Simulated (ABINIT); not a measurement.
# How the form of the self-energy moves the gap of SnS2 (Berndtite-2T), part 2 of 2

How much does the gap of SnS2 (Berndtite-2T) depend on the approximation to the self-energy?

ABINIT 10.8.3; PBEsol and many-body steps on it, plane waves. Known limits of the many-body steps: not at the basis limit; exchange with frozen shells missing; no spin-orbit coupling; coarse k mesh.

So far. Step 5 (G0W0, Hybertsen-Louie plasmon pole): Against G0W0 in ABINIT (3×3×2 mesh, 106 bands, screening to 152.4 eV, Godby-Needs plasmon pole), the gap moves by −0.027 eV. Step 6 (G0W0, von der Linden-Horsch plasmon pole): Against G0W0 in ABINIT (3×3×2 mesh, 106 bands, screening to 152.4 eV, Godby-Needs plasmon pole), the gap moves by +0.071 eV.

The database entry behind the starting cell differs from later determinations by our own check (c about 0.5 % short), so it need not match the best structure at ambient conditions.

### 7. G0W0, Engel-Farid plasmon pole

Level of this step: G0W0 on PBEsol, plane waves, norm-conserving pseudopotentials (ABINIT).

Contents of run.abi:

```
acell 3*1.0 Angstrom
rprim 
  3.639000000016 -0.000000000004 0.000000000000
  -1.819500000005 3.151466444388 0.000000000000
  0.000000000000 0.000000000000 5.868000000000
ntypat 2
znucl 50 16
natom 3
typat 1 2 2
xred 
  0.000000000000 0.000000000000 0.000000000000
  0.333333333333 0.666666666667 0.250000000000
  0.666666666667 0.333333333333 0.750000000000
pp_dirpath "pseudos"
pseudos "Sn.upf, S.upf"
ecut 32
ngkpt 3 3 2
nshiftk 1
shiftk 0 0 0
kptopt 1
chksymbreak 0
istwfk *1
occopt 1
irdwfk 1
optdriver 4
nband 106
gwcalctyp 0
ecutsigx 32
symsigma 1
nkptgw 2
kptgw 
  0.0000000000 0.0000000000 0.0000000000
  0.3333333333 0.0000000000 0.5000000000
bdgw 
  11 15
  12 15
ecuteps 5.6
irdscr 1
ppmodel 4
indata_prefix "in"
outdata_prefix "out"
tmpdata_prefix "tmp"
```

The run is started by

```bash
OMP_NUM_THREADS=1 mpirun -n 4 abinit run.abi > log
```

What it wrote:

```text
.Version 10.8.3 of ABINIT. v10.8.2 released Aug 2026.

 Symmetries : space group P-3 m 1 (#164); Bravais hP (primitive hexag.)
[... echo of the input left out ...]
== DATASET  1 ==================================================================
-   mpi_nproc: 4, omp_nthreads: 1 (-1 if OMP is not activated)

--- !DatasetInfo
iteration_state: {dtset: 1, }
dimensions: {natom: 3, nkpt: 6, mband: 106, nsppol: 1, nspinor: 1, nspden: 1, mpw: 3959, }
cutoff_energies: {ecut:  32.0, pawecutdg:  -1.0, }
[...]
Band     E0 <VxcDFT>   SigX SigC(E0)      Z dSigC/dE  Sig(E)    E-E0       E
[...]
14   5.556 -12.438  -8.710  -3.472   0.798  -0.253 -12.234   0.204   5.760
       15   8.597 -10.822  -6.237  -4.254   0.808  -0.238 -10.554   0.268   8.865

== END DATASET(S) ==============================================================
================================================================================

 -outvars: echo values of variables after computation  --------
           etotal      0.0000000000E+00
            nband         106
             nkpt           6
          spgroup         164
 [... the other variables as echoed above ...]

 Calculation completed.
```

Wall time 6.3 s (4 MPI ranks of Arm Neoverse V1, shared host); peak memory 0.63 GiB; 25 s of CPU time.

Numbers from this step:

| Item | Value |
| --- | --- |
| G0W0 gap on the points computed | 2.643 eV |
| starting gap on the mesh | 1.806 eV |
| k of the valence top | 0, 0, 0 |
| k of the conduction bottom | 0.3333, 0, 0.5 |
| least direct G0W0 gap on the computed points | 2.676 eV |

Against G0W0 in ABINIT (3×3×2 mesh, 106 bands, screening to 152.4 eV, Godby-Needs plasmon pole), the gap moves by +0.024 eV.

### 8. One-shot Hartree-Fock

This step: one-shot Hartree-Fock on PBEsol, plane waves, norm-conserving pseudopotentials.

Edit run.abi of step 7 so:

```diff
@@ -25,4 +25,4 @@
 optdriver 4
-nband 106
-gwcalctyp 0
+nband 17
+gwcalctyp 5
 ecutsigx 32
@@ -36,5 +36,4 @@
   12 15
-ecuteps 5.6
-irdscr 1
-ppmodel 4
+ixc_sigma 40
+fftgw 31
 indata_prefix "in"
```

What it wrote:

```text
.Version 10.8.3 of ABINIT. v10.8.2 released Aug 2026.

 Symmetries : space group P-3 m 1 (#164); Bravais hP (primitive hexag.)
[... echo of the input left out ...]
== DATASET  1 ==================================================================
-   mpi_nproc: 4, omp_nthreads: 1 (-1 if OMP is not activated)

--- !DatasetInfo
iteration_state: {dtset: 1, }
dimensions: {natom: 3, nkpt: 6, mband: 17, nsppol: 1, nspinor: 1, nspden: 1, mpw: 3959, }
cutoff_energies: {ecut:  32.0, pawecutdg:  -1.0, }
[...]
Band     E0 <VxcDFT>   SigX SigC(E0)      Z dSigC/dE  Sig(E)    E-E0       E
[...]
14   5.556 -12.438  -8.710   0.000   1.000   0.000  -8.710   3.728   9.284
       15   8.597 -10.822  -6.237   0.000   1.000   0.000  -6.237   4.585  13.182

== END DATASET(S) ==============================================================
================================================================================

 -outvars: echo values of variables after computation  --------
           etotal      0.0000000000E+00
            nband          17
             nkpt           6
          spgroup         164
 [... the other variables as echoed above ...]

 Calculation completed.
```

It took 3.5 s on 4 MPI ranks; peak memory 0.42 GiB.

Numbers from this step:

```yaml
quasiparticle_gap_on_the_points_computed: 8.255 eV
starting_gap_on_the_mesh: 1.806 eV
k_of_the_valence_top: 0, 0, 0
k_of_the_conduction_bottom: 0.3333, 0, 0.5
least_direct_quasiparticle_gap_on_the_computed_points: 8.621 eV
```

Against G0W0 in ABINIT (3×3×2 mesh, 106 bands, screening to 152.4 eV, Godby-Needs plasmon pole), the gap moves by +5.636 eV.

### 9. Screening, 3×3×2 mesh, 106 bands, screening to 152.4 eV

This step: RPA screening on PBEsol, plane waves, norm-conserving pseudopotentials.

Edit run.abi of step 8 so:

```diff
@@ -24,16 +24,14 @@
 irdwfk 1
-optdriver 4
-nband 17
-gwcalctyp 5
-ecutsigx 32
-symsigma 1
-nkptgw 2
-kptgw 
-  0.0000000000 0.0000000000 0.0000000000
-  0.3333333333 0.0000000000 0.5000000000
-bdgw 
-  11 15
-  12 15
-ixc_sigma 40
-fftgw 31
+optdriver 3
+nband 106
+ecuteps 5.6
+inclvkb 2
+awtr 1
+symchi 1
+gwcalctyp 2
+nfreqre 16
+freqremax 40 eV
+nfreqim 8
+spmeth 1
+nomegasf 120
 indata_prefix "in"
```

What it wrote:

```text
.Version 10.8.3 of ABINIT. v10.8.2 released Aug 2026.

 Symmetries : space group P-3 m 1 (#164); Bravais hP (primitive hexag.)
[... echo of the input left out ...]
== DATASET  1 ==================================================================
-   mpi_nproc: 4, omp_nthreads: 1 (-1 if OMP is not activated)

--- !DatasetInfo
iteration_state: {dtset: 1, }
dimensions: {natom: 3, nkpt: 6, mband: 106, nsppol: 1, nspinor: 1, nspden: 1, mpw: 3959, }
cutoff_energies: {ecut:  32.0, pawecutdg:  -1.0, }
electrons: {nelect:   2.60000000E+01, charge:   0.00000000E+00, occopt:   1.00000000E+00, tsmear:   1.00000000E-02, }

 SCREENING: Calculation of the susceptibility and dielectric matrices

 Based on a program developped by R.W. Godby, V. Olevano, G. Onida, and L. Reining.
 Incorporated in ABINIT by V. Olevano, G.-M. Rignanese, and M. Torrent.
.Using double precision arithmetic ; gwpc =  8

[... cell and pseudopotentials left out ...]
--------------------------------------------------------------------------------

 ==== K-mesh for the wavefunctions ====
 Number of points in the irreducible wedge :     6
[... list of points left out ...]
 Together with 12 symmetry operations and time-reversal symmetry
 yields    18 points in the full Brillouin Zone.

 ==== Q-mesh for the screening function ====
 Number of points in the irreducible wedge :     6
[... list of points left out ...]
 Together with 12 symmetry operations and time-reversal symmetry
 yields    18 points in the full Brillouin Zone.

 setmesh: FFT mesh size selected  =    24x   24x   40
          total number of points  =        23040

 vcoul_init : cutoff-mode = AUXILIARY_FUNCTION
 q-points for optical limit:   1
     1)      0.000010    0.000020    0.000030

- screening: taking advantage of time-reversal symmetry
- Maximum band index for partially occupied states nbvw = 13
- Remaining bands to be divided among processors   nbcw = 93
- Number of bands treated by each node ~23

 Number of electrons calculated from density =   26.0000; Expected =   26.0000
 average of density, n =  0.057252
 r_s =    1.6096
 omega_plasma =   23.0808 [eV]

 calculating chi0 at frequencies [eV] :
  1    0.000000E+00    0.000000E+00
  2    2.666667E+00    0.000000E+00
  3    5.333333E+00    0.000000E+00
[...]
23    0.000000E+00    5.878287E+01
 24    0.000000E+00    8.276693E+01

--------------------------------------------------------------------------------
  q-point number  1        q = ( 0.000000, 0.000000, 0.000000) [r.l.u.]
--------------------------------------------------------------------------------
[... chi0 elements left out ...]
  [... further frequencies ...]

 No. of calculated frequencies >  15, stop printing
 For q-point:  0.000010 0.000020 0.000030
  dielectric constant =  11.9822
  dielectric constant without local fields =  13.9058

  Average fulfillment of the sum rule on Im[epsilon] for q-point    1 :     74.89  [%]
[... wings left out ...]
  q-point number  2        q = ( 0.333333, 0.000000, 0.000000) [r.l.u.]
--------------------------------------------------------------------------------
[... chi0 elements left out ...]
  [... further frequencies ...]

 No. of calculated frequencies >  15, stop printing
  Average fulfillment of the sum rule on Im[epsilon] for q-point    2 :     82.37  [%]

 [... 4 further q-points ...]
```

It took 27 s on 4 MPI ranks; peak memory 1.1 GiB; 1.8 min of CPU time.

This step gave:

```
ε∞ with local fields, on this mesh, along the program's q direction : 11.98
the same without local fields                                       : 13.91
plasma frequency                                                    : 23.08 eV
plane waves in the screening matrix                                 : 287
```

### 10. G0W0, contour deformation

This step: G0W0 on PBEsol, plane waves, norm-conserving pseudopotentials.

Edit run.abi of step 9 so:

```diff
@@ -24,14 +24,16 @@
 irdwfk 1
-optdriver 3
+optdriver 4
 nband 106
+gwcalctyp 2
+ecutsigx 32
+symsigma 1
+nkptgw 2
+kptgw 
+  0.0000000000 0.0000000000 0.0000000000
+  0.3333333333 0.0000000000 0.5000000000
+bdgw 
+  11 15
+  12 15
 ecuteps 5.6
-inclvkb 2
-awtr 1
-symchi 1
-gwcalctyp 2
-nfreqre 16
-freqremax 40 eV
-nfreqim 8
-spmeth 1
-nomegasf 120
+irdscr 1
 indata_prefix "in"
```

What it wrote:

```text
.Version 10.8.3 of ABINIT. v10.8.2 released Aug 2026.

 Symmetries : space group P-3 m 1 (#164); Bravais hP (primitive hexag.)
[... echo of the input left out ...]
== DATASET  1 ==================================================================
-   mpi_nproc: 4, omp_nthreads: 1 (-1 if OMP is not activated)

--- !DatasetInfo
iteration_state: {dtset: 1, }
dimensions: {natom: 3, nkpt: 6, mband: 106, nsppol: 1, nspinor: 1, nspden: 1, mpw: 3959, }
cutoff_energies: {ecut:  32.0, pawecutdg:  -1.0, }
[...]
Band     E0 <VxcDFT>   SigX SigC(E0)      Z dSigC/dE  Sig(E)    E-E0       E
[...]
15   8.597 -10.822  -6.237  -4.088   0.774  -0.292 -10.437   0.385   8.982
       15   0.000   0.000   0.000  -0.027   0.000   0.000  -0.021  -0.021  -0.021

== END DATASET(S) ==============================================================
================================================================================

 -outvars: echo values of variables after computation  --------
           etotal      0.0000000000E+00
            nband         106
             nkpt           6
          spgroup         164
 [... the other variables as echoed above ...]

 Calculation completed.
```

The job ended after 7.6 s (4 MPI ranks; peak memory 0.98 GiB).

This step gave:

* G0W0 gap on the points computed: 2.572 eV
* starting gap on the mesh: 1.806 eV
* k of the valence top: 0, 0, 0
* k of the conduction bottom: 0.3333, 0, 0.5
* least direct G0W0 gap on the computed points: 2.629 eV

Against G0W0 in ABINIT (3×3×2 mesh, 106 bands, screening to 152.4 eV, Godby-Needs plasmon pole), the gap moves by −0.047 eV.

### 11. Screening, 3×3×2 mesh, 106 bands, screening to 152.4 eV

This step: RPA screening on PBEsol, plane waves, norm-conserving pseudopotentials.

Edit run.abi of step 10 so:

```diff
@@ -24,16 +24,11 @@
 irdwfk 1
-optdriver 4
+optdriver 3
 nband 106
-gwcalctyp 2
-ecutsigx 32
-symsigma 1
-nkptgw 2
-kptgw 
-  0.0000000000 0.0000000000 0.0000000000
-  0.3333333333 0.0000000000 0.5000000000
-bdgw 
-  11 15
-  12 15
 ecuteps 5.6
-irdscr 1
+inclvkb 2
+awtr 1
+symchi 1
+gwcalctyp 1
+nfreqre 0
+nfreqim 16
 indata_prefix "in"
```

What it wrote:

```text
.Version 10.8.3 of ABINIT. v10.8.2 released Aug 2026.

 Symmetries : space group P-3 m 1 (#164); Bravais hP (primitive hexag.)
[... echo of the input left out ...]
== DATASET  1 ==================================================================
-   mpi_nproc: 4, omp_nthreads: 1 (-1 if OMP is not activated)

--- !DatasetInfo
iteration_state: {dtset: 1, }
dimensions: {natom: 3, nkpt: 6, mband: 106, nsppol: 1, nspinor: 1, nspden: 1, mpw: 3959, }
cutoff_energies: {ecut:  32.0, pawecutdg:  -1.0, }
[...]
No. of calculated frequencies >  15, stop printing
 For q-point:  0.000010 0.000020 0.000030
  dielectric constant =  11.8257
  dielectric constant without local fields =  13.7176

  Average fulfillment of the sum rule on Im[epsilon] for q-point    1 :     74.89  [%]
[... wings left out ...]
  q-point number  2        q = ( 0.333333, 0.000000, 0.000000) [r.l.u.]
--------------------------------------------------------------------------------
[... chi0 elements left out ...]
  [... further frequencies ...]

 No. of calculated frequencies >  15, stop printing
  Average fulfillment of the sum rule on Im[epsilon] for q-point    2 :     82.37  [%]

 [... 4 further q-points ...]
```

The job ended after 47 s (4 MPI ranks; peak memory 0.75 GiB; 3.2 min of CPU time).

Numbers from this step:

| Quantity | Value |
| --- | --- |
| ε∞ with local fields, on this mesh, along the program's q direction | 11.83 |
| the same without local fields | 13.72 |
| plasma frequency | 23.08 eV |
| plane waves in the screening matrix | 287 |

### 12. G0W0, analytic continuation

This step: G0W0 on PBEsol, plane waves, norm-conserving pseudopotentials.

Edit run.abi of step 11 so:

```diff
@@ -24,11 +24,18 @@
 irdwfk 1
-optdriver 3
+optdriver 4
 nband 106
+gwcalctyp 1
+ecutsigx 32
+symsigma 1
+nkptgw 2
+kptgw 
+  0.0000000000 0.0000000000 0.0000000000
+  0.3333333333 0.0000000000 0.5000000000
+bdgw 
+  11 15
+  12 15
 ecuteps 5.6
-inclvkb 2
-awtr 1
-symchi 1
-gwcalctyp 1
-nfreqre 0
-nfreqim 16
+irdscr 1
+nomegasi 12
+omegasimax 25 eV
 indata_prefix "in"
```

What it wrote:

```text
.Version 10.8.3 of ABINIT. v10.8.2 released Aug 2026.

 Symmetries : space group P-3 m 1 (#164); Bravais hP (primitive hexag.)
[... echo of the input left out ...]
== DATASET  1 ==================================================================
-   mpi_nproc: 4, omp_nthreads: 1 (-1 if OMP is not activated)

--- !DatasetInfo
iteration_state: {dtset: 1, }
dimensions: {natom: 3, nkpt: 6, mband: 106, nsppol: 1, nspinor: 1, nspden: 1, mpw: 3959, }
cutoff_energies: {ecut:  32.0, pawecutdg:  -1.0, }
[...]
Band     E0 <VxcDFT>   SigX SigC(E0)      Z dSigC/dE  Sig(E)    E-E0       E
[...]
15   3.944 -10.822  -6.237  -4.097   0.786  -0.272 -10.440   0.382   4.326
       15   0.000   0.000   0.000  -0.043  -0.018  -0.029  -0.043  -0.043  -0.043

== END DATASET(S) ==============================================================
================================================================================

 -outvars: echo values of variables after computation  --------
           etotal      0.0000000000E+00
            nband         106
             nkpt           6
          spgroup         164
 [... the other variables as echoed above ...]

 Calculation completed.
```

Run time: 12 s. Hardware: 4 MPI ranks; peak memory 0.89 GiB.

This step gave:

* G0W0 gap on the points computed: 2.501 eV
* starting gap on the mesh: 1.806 eV
* k of the valence top: 0, 0, 0
* k of the conduction bottom: 0.3333, 0, 0.5
* least direct G0W0 gap on the computed points: 2.559 eV

Against G0W0 in ABINIT (3×3×2 mesh, 106 bands, screening to 152.4 eV, Godby-Needs plasmon pole), the gap moves by −0.118 eV.

### 13. The runs together

Times are wall times on 4 MPI ranks of Arm Neoverse V1, shared host, good to a factor of about two. A run's time includes the screening step that it read.

| run | mesh | bands | screening cutoff (eV) | DFT gap (eV) | gap on the mesh (eV) | direct (eV) | ε∞ used | time |
| --- | --- | --- | --- | --- | --- | --- | --- | --- |
| G0W0, Godby-Needs plasmon pole | 3×3×2 | 106 | 152.4 | 1.806 | 2.619 | 2.676 | 11.83 | 28 s |
| G0W0, Hybertsen-Louie plasmon pole | 3×3×2 | 106 | 152.4 | 1.806 | 2.592 | 2.678 | 11.83 | 27 s |
| G0W0, von der Linden-Horsch plasmon pole | 3×3×2 | 106 | 152.4 | 1.806 | 2.690 | 2.748 | 11.83 | 23 s |
| G0W0, Engel-Farid plasmon pole | 3×3×2 | 106 | 152.4 | 1.806 | 2.643 | 2.676 | 11.83 | 23 s |
| one-shot Hartree-Fock | 3×3×2 | - | - | 1.806 | 8.255 | 8.621 | - | 3.5 s |
| G0W0, contour deformation | 3×3×2 | 106 | 152.4 | 1.806 | 2.572 | 2.629 | 11.98 | 34 s |
| G0W0, analytic continuation | 3×3×2 | 106 | 152.4 | 1.806 | 2.501 | 2.559 | 11.83 | 60 s |

### 14. Results

```json
{"G0W0, Godby-Needs plasmon pole": "2.619 eV", "G0W0, Hybertsen-Louie plasmon pole": "2.592 eV", "G0W0, von der Linden-Horsch plasmon pole": "2.690 eV", "G0W0, Engel-Farid plasmon pole": "2.643 eV", "one-shot Hartree-Fock": "8.255 eV", "G0W0, contour deformation": "2.572 eV", "G0W0, analytic continuation": "2.501 eV", "known limits": "not at the basis limit; exchange with frozen shells missing; no spin-orbit coupling; coarse k mesh"}
```

**Reading.** G0W0, Hybertsen-Louie plasmon pole: −0.027 eV against G0W0, Godby-Needs plasmon pole. G0W0, von der Linden-Horsch plasmon pole: +0.071 eV against G0W0, Godby-Needs plasmon pole. G0W0, Engel-Farid plasmon pole: +0.024 eV against G0W0, Godby-Needs plasmon pole. One-shot Hartree-Fock: +5.636 eV against G0W0, Godby-Needs plasmon pole. G0W0, contour deformation: −0.047 eV against G0W0, Godby-Needs plasmon pole. G0W0, analytic continuation: −0.118 eV against G0W0, Godby-Needs plasmon pole. Bare exchange alone opens the gap to 8.26 eV; against G0W0, correlation takes back 5.64 eV. Bands and cutoff are finite, so the gap is not at the basis limit. The miss can reach some tenths of an eV and take either sign; the mesh is an error of its own. In the G0W0 runs levels were corrected at 2 k points alone, so a gap called «on the mesh» is the least over those, and an edge elsewhere would be missed. The 3×3×2 mesh is coarse for this cell, which bears on the long-range parts of exchange and screening. The norm-conserving file of at least one element keeps a d shell over frozen s and p shells of the same row. Exchange with those shells is missing from the self-energy, an error of 0.3 to 0.9 eV in cases checked, whose sign depends on which edge lies on those atoms. The many-body steps are scalar-relativistic: spin-orbit coupling is not in them.

[Paths, hosts, dates, memory and timing lines, banners, echoed tables and standing remarks are left out of the program output.]

[Logs are printed without paths, hosts, clocks, repeated set-up lines and the standing remarks that a program may print on its own settings, such as how far it seeks lower states.]

[Runs of the session that timed out or met a known fault of the program may be left out.]

[Hosts, paths, dates, database ids (printed as entryN), source tags and the programs' standing remarks are cut or masked in the printed files.]

[G0W0 gaps are taken among the corrected bands and points alone; a level outside them can change the order at an edge.]

[Where the unnamed code stands beside ABINIT at settings called matched, ABINIT's density can come from a denser mesh and the files from another edition; pairs whose starting gaps differed by over 0.03 eV were left out, so agreement reads better than it is.]
